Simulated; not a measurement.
**One crystal, many levels of theory: CaSnO3 (R-3)**

Wanted: a ladder of band gaps for CaSnO3 (R-3), from density functionals to G0W0.

Calculated with an electronic-structure code; density functionals, hybrids and G0W0, plane waves, PAW.

## Step 1: The starting structure

The structure is trigonal, space group R-3 (No. 148). The conventional cell has a = 5.487 Å, b = 5.487 Å, c = 15.287 Å, α = 90.00°, β = 90.00°, γ = 120.00°. Nearest to Ca lie 6 O at 2.29 to 2.57 Å. Sn has 6 O at 2.01 to 2.06 Å nearest. Nearest to O lie 2 Sn at 2.01 to 2.06 Å and 2 Ca at 2.29 to 2.57 Å. Farther neighbours and most contacts between anions are not listed.

As a file:

```cif
data_structure
_symmetry_space_group_name_H-M 'P 1'
_symmetry_Int_Tables_number 1
_cell_length_a 6.0000
_cell_length_b 6.0000
_cell_length_c 6.0000
_cell_angle_alpha 54.420
_cell_angle_beta 54.420
_cell_angle_gamma 54.420
_cell_volume 132.86
loop_
_atom_site_label
_atom_site_type_symbol
_atom_site_fract_x
_atom_site_fract_y
_atom_site_fract_z
_atom_site_occupancy
Ca1 Ca 0.63300 0.63300 0.63300 1
Ca2 Ca 0.36700 0.36700 0.36700 1
Sn3 Sn 0.84470 0.84470 0.84470 1
Sn4 Sn 0.15530 0.15530 0.15530 1
O5 O 0.80000 0.04000 0.44700 1
O6 O 0.04000 0.44700 0.80000 1
O7 O 0.44700 0.80000 0.04000 1
O8 O 0.20000 0.96000 0.55300 1
O9 O 0.96000 0.55300 0.20000 1
O10 O 0.55300 0.20000 0.96000 1
```

The cell and positions come from the Crystallography Open Database and are kept as given unless a step says otherwise. The default PAW set here is soft_2. Its files were made with PBE.

## Step 2: LDA on the 6×6×6 mesh

Levels along a band path and on the mesh show where this functional puts the band edges.

This step: DFT, LDA, plane waves, PAW.

The input, input.yaml:

```yaml
crystal:
  lattice:
    - [2.7435189152, 1.5839713842, 5.0955018022]
    - [-2.7435189152, 1.5839713842, 5.0955018022]
    - [0.0, -3.1679427685, 5.0955018022]
  atoms:
    - { symbol: Ca, position: [0.633, 0.633, 0.633] }
    - { symbol: Ca, position: [0.367, 0.367, 0.367] }
    - { symbol: Sn, position: [0.8447, 0.8447, 0.8447] }
    - { symbol: Sn, position: [0.1553, 0.1553, 0.1553] }
    - { symbol: O, position: [0.8, 0.04, 0.447] }
    - { symbol: O, position: [0.04, 0.447, 0.8] }
    - { symbol: O, position: [0.447, 0.8, 0.04] }
    - { symbol: O, position: [0.2, 0.96, 0.553] }
    - { symbol: O, position: [0.96, 0.553, 0.2] }
    - { symbol: O, position: [0.553, 0.2, 0.96] }
kpoints:
  mp_grid: { grid: [6, 6, 6] }
  band_path:
    path:
      - [[0.0, 0.0, 0.0], [-0.5, -0.5, -0.5], [-0.5, -0.23108797, -0.76891203]]
      - [[-0.23108797, 0.23108797, -0.5], [0.0, 0.0, -0.5], [0.0, 0.0, 0.0], [0.0, 0.36554398, -0.36554398]]
      - [[-0.36554398, 0.0, -0.63445602], [-0.5, 0.0, -0.5], [0.0, 0.0, 0.0]]
    npoints: 10
hamiltonian:
  xc: lda
scf:
  occupations: { method: fermi_dirac, width: 0.02 }
  n_extra_bands: 7
output:
  eigenvalues: true
  write_density: true
  write_potential: true
  elf: true
  volumetric_format: npy
```

Launch:

```
dft run input.yaml --threads 3 --pin off --max-ram 64512MiB --backend cuda --events-out ev --progress --plain --runs-dir out --devices 1 --max-vram 24GiB  # rebuilt from the run's record
```

Numbers of over 12 decimals in the logs are rounded to 6 here.

The program printed:

```text
scf.n_extra_bands = 7 over 42 filled bands (N_el = 84.0): the run solves 49 bands
GPUs: using 1 of 1 available (devices: 1).
Engine: dft, x86_64-unknown-linux-gnu
Pseudopotentials: kind: paw
Pseudopotential: Ca, paw, valence charge 10, recommended cutoff 420 eV (normal), Ca.paw
Pseudopotential: Sn, paw, valence charge 14, recommended cutoff 420 eV (normal), Sn.paw
Pseudopotential: O, paw, valence charge 6, recommended cutoff 420 eV (normal), O.paw
Functional definition: SPW92
  exchange = slater_x
  correlation = pw_c
device memory: the entry about to start is reckoned to put 5.1 GiB on a device that reports 59.7 GiB free (of which the cap on the GPU budget leaves the run 24.0 GiB)
GPU FFT provider: cuFFT
GPU libraries: cuBLAS 13.8.2, cuFFT 12.4.0, cuSOLVER 12.3.4
Crystal: 10 atoms, lattice volume = 132.860 Å³
Basis set: ecut = 420 eV, 2579 PW (Γ)
Bands: 49, of which v1, the nominal top of the filled ones, is band 42 counted from 1 (41 counted from 0)
Symmetry: 6 space group operations
Space group: R-3 (ITA 148), of the structure as read, at distance tolerance 5.1e-5 Å
k-points: 40 of 216
Non-local potential: Ca, projectors of the file, l = 0: 3, l = 1: 2, l = 2: 2
Non-local potential: Sn, projectors of the file, l = 0: 2, l = 1: 2, l = 2: 2, l = 3: 2
Non-local potential: O, projectors of the file, l = 0: 2, l = 1: 2, l = 2: 1
PAW form: soft (Blöchl's): semilocal exchange-correlation on the pseudo side does not see the compensation charge
PAW frozen core: Ca, regenerated for the run's functional, and the local potential with it (the file was generated under x = pbe(κ = 0.804, μ = 0.219515), c = pbe(β = 0.066725))
PAW frozen core: Sn, regenerated for the run's functional, and the local potential with it (the file was generated under x = pbe(κ = 0.804, μ = 0.219515), c = pbe(β = 0.066725))
PAW frozen core: O, regenerated for the run's functional, and the local potential with it (the file was generated under x = pbe(κ = 0.804, μ = 0.219515), c = pbe(β = 0.066725))
PAW one-centre angular grid: Ca, 110 points (default); XC on 64 Gauss nodes
PAW one-centre angular grid: Sn, 590 points (default); XC on 64 Gauss nodes
PAW one-centre angular grid: O, 110 points (default); XC on 64 Gauss nodes
Initial density: superposition of atomic densities (neutral atoms: chi_scale 0, normalization atom), corrected by the library's trained network
Initial wavefunctions: pseudopotential atomic-orbital guess
GPU buffer pool allocated for 91125 grid points (all kernels)
GPU transforms: local potential and band sums: pruned to the plane-wave sphere, on 45×45×45
Functional: x = slater, c = lda
SCF iter   1: F=—  HF=-18643.986835 eV  |F-HF|=—  |Δ(HF+E_count)|=         —  Δρ=1.64e-2  dr2=3.12e-1  ethr=1.77e-3  ⟨swp⟩=10.8  Hψ=9974  notcnv=0
preconditioner: auto → Resta (q_TF=auto, 2.528 Å⁻¹)  ε∞=3.8  [insulator: Δε(μ)=3.087 eV  Ē_g=17.227 eV  σ=0.020 eV  W_gap=1.00  n_scr=34 (ndim 8)  ℏωp=28.8 eV  f_vac=0.048  D(μ)=0.00/eV (n_scr^D=0)  ε∞_Penn≈3.8]
SCF iter   2: F=—  HF=-18643.903363 eV  |F-HF|=—  |Δ(HF+E_count)|=   8.35e-2  Δρ=4.85e-3  dr2=1.23e-2  ethr=3.71e-4  ⟨swp⟩=2.0  Hψ=3199  notcnv=0  defer=100
SCF iter   3: F=—  HF=-18643.899657 eV  |F-HF|=—  |Δ(HF+E_count)|=   3.71e-3  Δρ=2.07e-3  dr2=3.48e-3  ethr=1.47e-5  ⟨swp⟩=2.4  Hψ=3463  notcnv=0  defer=100
SCF iter   4: F=—  HF=-18643.898721 eV  |F-HF|=—  |Δ(HF+E_count)|=   9.36e-4  Δρ=7.59e-4  dr2=5.49e-4  ethr=4.14e-6  ⟨swp⟩=1.8  Hψ=1923  notcnv=0  defer=100
SCF iter   5: F=—  HF=-18643.898480 eV  |F-HF|=—  |Δ(HF+E_count)|=   2.41e-4  Δρ=1.22e-4  dr2=1.98e-5  ethr=6.54e-7  ⟨swp⟩=3.0  Hψ=3687  notcnv=0  defer=100
SCF iter   6: F=—  HF=-18643.898722 eV  |F-HF|=—  |Δ(HF+E_count)|=   2.42e-4  Δρ=1.50e-5  dr2=4.87e-7  ethr=2.36e-8  ⟨swp⟩=2.0  Hψ=3597  notcnv=0  defer=100
SCF iter   7: F=-18643.898722 eV  HF=-18643.898722 eV  |F-HF|=1.28e-9  |Δ(HF+E_count)|=   3.99e-8  Δρ=2.99e-6  dr2=1.53e-8  ethr=1.19e-10  ⟨swp⟩=10.2  Hψ=6423  notcnv=0
SCF 1 converged in 7 iterations: F = -18643.898722 eV  dr2 = 1.53e-8
[...]
device memory: the entry about to start is reckoned to put 7.1 GiB on a device that reports 59.7 GiB free (of which the cap on the GPU budget leaves the run 24.0 GiB)
NSCF: frozen V_eff on 73 k-points, pencils in batches of 32, up to order 216
SCF converged after 7 iterations
Free energy (F): -18643.898722 eV
Harris-Foulkes:  -18643.898722 eV  (|F-HF|=1.28e-9)
Internal energy: -18643.898722 eV  (E = F + TS)
E sigma→0 (E₀):  -18643.898722 eV
Fermi energy:    9.026204 eV
--- Per-component energies (eV) ---
  E_band       = -392.554414
  E_kinetic    = 1992.326753
  E_local      = -5371.672074  (includes V_loc(G=0)·N_el)
  E_nonlocal   = 384.641638
  E_hartree    = 2399.589664
  E_xc         = -1462.601938
  E_vxc        = -1097.519410  (∫ρ·V_xc dr)
  E_paw        = -10529.072969  (= ΣΔE_a)
  E_vpaw       = -1099.529883  (= ΣTr[D̂ρ^β])
  E_aug_tail   = 0.014891  (compensation charges beyond the density's cutoff)
  E_ewald      = -6059.122345
  E_core_change = 1.997657  (= ΣΔE_core)
  E_smearing   = -0.000000  (= −TS)
  E_closure    = 0.000000  (closes the sum)
  Σ components = -18643.898722   (vs F -18643.898722, Δ=0.00e0)
--- Band table (eV; the first three rows and the last of 40) ---
  k-point 0: bands = [... 38 lower, 6.9839, 7.0036, 7.0333, 7.0333, 10.6192, 13.8417, 14.0751, 14.0751, ... 3 higher]
  k-point 1: bands = [... 38 lower, 6.9316, 6.9994, 7.1097, 7.2013, 11.1452, 13.6897, 13.8770, 13.9555, ... 3 higher]
  k-point 2: bands = [... 38 lower, 6.9971, 7.0966, 7.1422, 7.2316, 12.1968, 13.5273, 13.7149, 13.8905, ... 3 higher]
  k-point 39: bands = [... 38 lower, 7.1450, 7.1450, 7.1511, 7.1511, 12.0187, 13.7406, 14.2604, 14.2604, ... 3 higher]
```

The job ended after 2.4 s (1 × NVIDIA H100 80GB HBM3 (shared by 3 runs) with 3 threads of AMD EPYC 7R13 (Zen 3), shared host; peak memory 1 GiB).

Numbers from this step:

| Quantity | Value |
| --- | --- |
| filled bands | 42 |
| gap | 3.240 eV |
| valence top at | k = (0.167, 0.333, -0.167) |
| conduction bottom at | Γ |
| least direct gap | 3.586 eV |

Over mesh and path the gap is 3.240 eV, from k = (0.167, 0.333, -0.167) to k = Γ. The least direct gap found is 3.586 eV, at k = Γ.

## Step 3: LDA+SOC on the 6×6×6 mesh

This run has two-component orbitals with spin-orbit coupling.

This step: DFT, LDA with spin-orbit coupling, plane waves, PAW.

input.yaml, the sections that differ from step 2:

```yaml
kpoints:
  mp_grid: { grid: [6, 6, 6] }
  band_path:
    path:
      - [0.0, 0.0, 0.0]
      - [-0.5, -0.5, -0.5]
      - [-0.5, -0.23108797, -0.76891203]
      - [-0.23108797, 0.23108797, -0.5]
      - [0.0, 0.0, -0.5]
      - [0.0, 0.36554398, -0.36554398]
      - [-0.36554398, 0.0, -0.63445602]
      - [-0.5, 0.0, -0.5]
      - [0.1666666667, 0.3333333333, -0.1666666667]
    npoints: 1
scf:
  occupations: { method: fixed }
  n_extra_bands: 14
magnetization:
  noncollinear: true
  spin_orbit: true
output:
  eigenvalues: true
# crystal, hamiltonian: as in step 2
```

The program printed:

```text
[...]
GPUs: using 1 of 1 available (devices: 1).
[...]
non-collinear run that drives no moment, with spin-orbit: no starting moment large enough to seed its density (crystal.atoms[].spin), no starting occupations that ask for one, no magnetisation constraint and no magnetic field, so the semilocal B_xc is pinned to zero
[...]
GPU FFT provider: cuFFT
GPU libraries: cuBLAS 13.8.2, cuFFT 12.4.0, cuSOLVER 12.3.4
Crystal: 10 atoms, lattice volume = 132.860 Å³
Basis set: ecut = 420 eV, 2579 PW (Γ)
Bands: 98, of which v1, the nominal top of the filled ones, is band 84 counted from 1 (83 counted from 0)
Symmetry: 6 space group operations + 6 with time reversal
[...]
k-points: 40 of 216
Projection manifold: j_resolved (fully-relativistic pseudo-atomic orbitals)
[...]
GPU buffer pool allocated for 91125 grid points (all kernels)
[...]
site 5: m = (+0.0000, +0.0000, +0.0000) μB, |m| = 0.0000 μB  (R = 0.83 Å)
  site 6: m = (+0.0000, +0.0000, +0.0000) μB, |m| = 0.0000 μB  (R = 0.83 Å)
  site 7: m = (+0.0000, +0.0000, +0.0000) μB, |m| = 0.0000 μB  (R = 0.83 Å)
  site 8: m = (+0.0000, +0.0000, +0.0000) μB, |m| = 0.0000 μB  (R = 0.83 Å)
  site 9: m = (+0.0000, +0.0000, +0.0000) μB, |m| = 0.0000 μB  (R = 0.83 Å)
Free energy (F): -18648.055798 eV
[...]
Internal energy: -18648.055798 eV  (E = F + TS)
E sigma→0 (E₀):  -18648.055798 eV
Fermi energy:    7.378246 eV
[...]
--- Band table (eV; the first three rows and the last of 40) ---
  k-point 0: bands = [... 80 lower, 7.0321, 7.0321, 7.0388, 7.0388, 10.6213, 10.6213, 13.8405, 13.8405, ... 10 higher]
  k-point 1: bands = [... 80 lower, 7.1090, 7.1090, 7.2014, 7.2014, 11.1469, 11.1469, 13.6881, 13.6881, ... 10 higher]
  k-point 2: bands = [... 80 lower, 7.1414, 7.1414, 7.2314, 7.2314, 12.1983, 12.1983, 13.5259, 13.5259, ... 10 higher]
  k-point 39: bands = [... 80 lower, 7.1455, 7.1455, 7.1559, 7.1559, 12.0218, 12.0218, 13.7262, 13.7262, ... 10 higher]
[key lines of the parts left out:]
SCF converged after 9 iterations
Magnetization: |M| = 0.0000 μB,  M = (+0.0000, +0.0000, +0.0000) μB
```

Wall time 6.8 s (1 × NVIDIA H100 80GB HBM3 (shared by 3 runs) with 3 threads); peak memory 1.1 GiB.

This step gave:

- gap: 3.243 eV
- valence top at: k = (0.167, 0.333, -0.167)
- conduction bottom at: Γ
- least direct gap: 3.583 eV

Over mesh and listed points the gap is 3.243 eV, from k = (0.167, 0.333, -0.167) to k = Γ. The least direct gap found is 3.583 eV, at k = Γ. LDA+SOC against LDA: 3.243 − 3.240 = +0.003 eV, with the same mesh, set of files (read in its fully relativistic form for the spin-orbit run) and cutoff, and both edges at the same k points. The spin-orbit run sees mesh and listed points alone, so its gap is an upper bound: the coupling can move an edge off these points, and the change over the zone, its sign included where it is small, is not known.

## Step 4: HSE06 on the 4×4×4 mesh

HSE06 mixes in a quarter of exact exchange at short range.

This step: DFT, HSE06, plane waves, PAW.

Changes to input.yaml since step 3:

```diff
@@ -17,3 +17,3 @@
 kpoints:
-  mp_grid: { grid: [6, 6, 6] }
+  mp_grid: { grid: [4, 4, 4] }
   band_path:
@@ -31,10 +31,11 @@
 hamiltonian:
-  xc: lda
+  xc: hse06
 scf:
   occupations: { method: fixed }
-  n_extra_bands: 14
-magnetization:
-  noncollinear: true
-  spin_orbit: true
+  n_extra_bands: 7
 output:
   eigenvalues: true
+  write_density: true
+  write_potential: true
+  elf: true
+  volumetric_format: npy
```

The program printed:

```text
[...]
GPUs: using 1 of 1 available (devices: 1).
[...]
davidson cushion auto → on  (no smearing: the cushion is to keep the highest requested band from converging to the state above it; pin scf.eigensolver.cushion to override)
[...]
GPU FFT provider: cuFFT
GPU libraries: cuBLAS 13.8.2, cuFFT 12.4.0, cuSOLVER 12.3.4
Crystal: 10 atoms, lattice volume = 132.860 Å³
Basis set: ecut = 420 eV, 2579 PW (Γ)
[...]
Fermi energy:    6.584071 eV
[...]
--- Band table (eV; the first three rows and the last of 14) ---
  k-point 0: bands = [... 38 lower, 6.2279, 6.2379, 6.2915, 6.2915, 11.6223, 15.1801, 15.4512, 15.4512, ... 3 higher]
  k-point 1: bands = [... 38 lower, 6.2380, 6.2739, 6.3731, 6.5108, 12.6948, 14.8961, 15.1313, 15.2706, ... 3 higher]
  k-point 2: bands = [... 38 lower, 6.3185, 6.3497, 6.3691, 6.3711, 14.1140, 14.7260, 15.1608, 15.2088, ... 3 higher]
  k-point 13: bands = [... 38 lower, 6.3972, 6.3972, 6.3981, 6.3981, 13.1335, 14.8588, 15.6715, 15.6715, ... 3 higher]
[key lines of the parts left out:]
Free energy (F): -19102.717603 eV
```

Run time: 36 s. Hardware: 1 × NVIDIA H100 80GB HBM3 (shared by 3 runs) with 3 threads; peak memory 1.6 GiB; 73 s of CPU time.

Numbers from this step:

```
gap                     : 5.028 eV
valence top at          : k = (0.167, 0.333, -0.167)
conduction bottom at    : Γ
least direct gap        : 5.331 eV
exact-exchange fraction : 0.25
```

Over mesh and listed points the gap is 5.028 eV, from k = (0.167, 0.333, -0.167) to k = Γ. The least direct gap found is 5.331 eV, at k = Γ. On the 4×4×4 mesh alone the same run gives 5.038 eV, so that mesh misses an edge of HSE06: 5.038 − 5.028 = +0.010 eV. HSE06 against LDA: 5.028 − 3.240 = +1.788 eV. The runs also differ in mesh (6×6×6 and 4×4×4), so how much of this comes from the functional alone is not known.

## Step 5: PBE0 on the 4×4×4 mesh

PBE0 mixes in a quarter of exact exchange at all distances.

This step: DFT, PBE0, plane waves, PAW.

Changes to input.yaml since step 4:

```diff
@@ -31,3 +31,3 @@
 hamiltonian:
-  xc: hse06
+  xc: pbe0
 scf:
@@ -37,5 +37 @@
   eigenvalues: true
-  write_density: true
-  write_potential: true
-  elf: true
-  volumetric_format: npy
```

The program printed:

```text
[...]
GPUs: using 1 of 1 available (devices: 1).
[...]
GPU FFT provider: cuFFT
GPU libraries: cuBLAS 13.8.2, cuFFT 12.4.0, cuSOLVER 12.3.4
Crystal: 10 atoms, lattice volume = 132.860 Å³
Basis set: ecut = 420 eV, 2579 PW (Γ)
Bands: 49, of which v1, the nominal top of the filled ones, is band 42 counted from 1 (41 counted from 0)
Symmetry: 6 space group operations
[...]
k-points: 14 of 64
[...]
Fermi energy:    6.183243 eV
[...]
--- Band table (eV; the first three rows and the last of 14) ---
  k-point 0: bands = [... 38 lower, 5.8265, 5.8394, 5.8910, 5.8910, 11.9507, 15.5521, 15.8292, 15.8292, ... 3 higher]
  k-point 1: bands = [... 38 lower, 5.8371, 5.8705, 5.9710, 6.1112, 13.0416, 15.2623, 15.5054, 15.6464, ... 3 higher]
  k-point 2: bands = [... 38 lower, 5.9174, 5.9467, 5.9654, 5.9673, 14.4811, 15.0937, 15.5276, 15.5860, ... 3 higher]
  k-point 13: bands = [... 38 lower, 5.9928, 5.9928, 5.9996, 5.9996, 13.4922, 15.2148, 16.0530, 16.0531, ... 3 higher]
[key lines of the parts left out:]
Free energy (F): -19102.264614 eV
```

Wall time 57 s (1 × NVIDIA H100 80GB HBM3 (shared by 3 runs) with 3 threads); peak memory 1.6 GiB; 87 s of CPU time.

Numbers from this step:

| Item | Value |
| --- | --- |
| gap | 5.757 eV |
| valence top at | k = (0.167, 0.333, -0.167) |
| conduction bottom at | Γ |
| least direct gap | 6.060 eV |
| exact-exchange fraction | 0.25 |

Over mesh and listed points the gap is 5.757 eV, from k = (0.167, 0.333, -0.167) to k = Γ. The least direct gap found is 6.060 eV, at k = Γ. On the 4×4×4 mesh alone the same run gives 5.767 eV, so that mesh misses an edge of PBE0: 5.767 − 5.757 = +0.010 eV. PBE0 against HSE06: 5.757 − 5.028 = +0.729 eV, with the same mesh, files and cutoff, and both edges at the same k points.

## Step 6: G0W0@LDA, 4×4×4 mesh, 853 empty bands, screening to 200 eV

G0W0 replaces the xc potential by a self-energy built once from the orbitals of the start. Levels are corrected in the window of bands that the input names, at points of the mesh.

This step: G0W0 on LDA, plane waves, PAW.

Changes to input.yaml since step 5:

```diff
@@ -18,20 +18,11 @@
   mp_grid: { grid: [4, 4, 4] }
-  band_path:
-    path:
-      - [0.0, 0.0, 0.0]
-      - [-0.5, -0.5, -0.5]
-      - [-0.5, -0.23108797, -0.76891203]
-      - [-0.23108797, 0.23108797, -0.5]
-      - [0.0, 0.0, -0.5]
-      - [0.0, 0.36554398, -0.36554398]
-      - [-0.36554398, 0.0, -0.63445602]
-      - [-0.5, 0.0, -0.5]
-      - [0.1666666667, 0.3333333333, -0.1666666667]
-    npoints: 1
 hamiltonian:
-  xc: pbe0
+  xc: lda
 scf:
   occupations: { method: fixed }
-  n_extra_bands: 7
-output:
-  eigenvalues: true
+gw:
+  n_empty_bands: 853
+  ecut_chi: 200.0
+  qp_bands: [v3, c3]
+  qp_kpoints: band_edges
+  screening: { model: contour_deformation }
```

The program printed:

```text
GPUs: using 1 of 1 available (devices: 1).
[...]
GPU FFT provider: cuFFT
GPU libraries: cuBLAS 13.8.2, cuFFT 12.4.0, cuSOLVER 12.3.4
Crystal: 10 atoms, lattice volume = 132.860 Å³
Basis set: ecut = 420 eV, 2579 PW (Γ)
Bands: 52, of which v1, the nominal top of the filled ones, is band 42 counted from 1 (41 counted from 0)
Symmetry: 6 space group operations
[...]
k-points: 14 of 64
[...]
1    41      7.1306   -25.8931     4.2582   -20.6620  0.7571     6.1446     6.1577  root
[...]
13    42      7.1512   -26.3075     4.2190   -21.1229  0.7581     6.1730     6.1856  root
    13    43     12.0188   -13.6685    -3.9625   -18.8346  0.8108    13.2335    13.2222  root
    13    44     13.7407   -10.6704    -4.0812   -15.8761  0.8129    14.8778    14.8652  root
    13    45     14.2604    -8.4317    -5.3539   -15.9282  0.8064    16.4730    16.4030  root
[key lines of the parts left out:]
SCF converged after 7 iterations
Free energy (F): -18643.899010 eV
Fermi energy:    7.351563 eV
```

Wall time 86 s (1 × NVIDIA H100 80GB HBM3 (shared by 3 runs) with 3 threads); peak memory 3.5 GiB; 2.8 min of CPU time.

Numbers from this step:

```
bands summed                                    : 895
RPA ε∞ on this mesh (eigenvalues)               : 3.399, 3.782, 3.782
plane waves in the screening matrix             : 851
G0W0 gap over the corrected points              : 5.184 eV
k of the valence top                            : 0, 0.25, 0.25
k of the conduction bottom                      : 0, 0, 0
starting gap on the mesh                        : 3.268 eV
Z at the valence top                            : 0.7585
Z at the conduction bottom                      : 0.8268
least direct G0W0 gap over the corrected points : 5.495 eV
```

Over all 14 irreducible mesh points the G0W0 gap is 5.184 eV, from k = (0.000, 0.250, 0.250) to k = Γ. The LDA gap of this run on the mesh is 3.268 eV. Other states bound it: the two that bound the G0W0 gap lie 3.279 eV apart in LDA, so state for state the correction is 5.184 − 3.279 = +1.905 eV, while gap against gap it is 5.184 − 3.268 = +1.916 eV.

(Continued in part 2 of 2.)

[Paths, hosts, dates, memory and timing lines, banners, echoed tables and standing remarks are left out of the program output.]

[Logs are printed without paths, hosts, clocks, repeated set-up lines and the standing remarks that a program may print on its own settings, such as how far it seeks lower states.]

[Runs of the session that timed out or met a known fault of the program may be left out.]

[Cells called generated may have been cut or substituted from an entry of the Crystallography Open Database or the Materials Project.]

[Hosts, paths, dates, database ids (printed as entryN), source tags and the programs' standing remarks are cut or masked in the printed files.]

[Where an RPA ε∞ is given, it is that of the G0W0 mesh and is not shown converged in it. Names of k-points follow the symmetry that the program found, which can be lower than the space group named. Band edges on a path are those of the sampled points; other points can move an edge, and change direct to indirect where valleys lie close.]

[Hybrid gaps are those of their k-mesh and are not shown converged in it.]
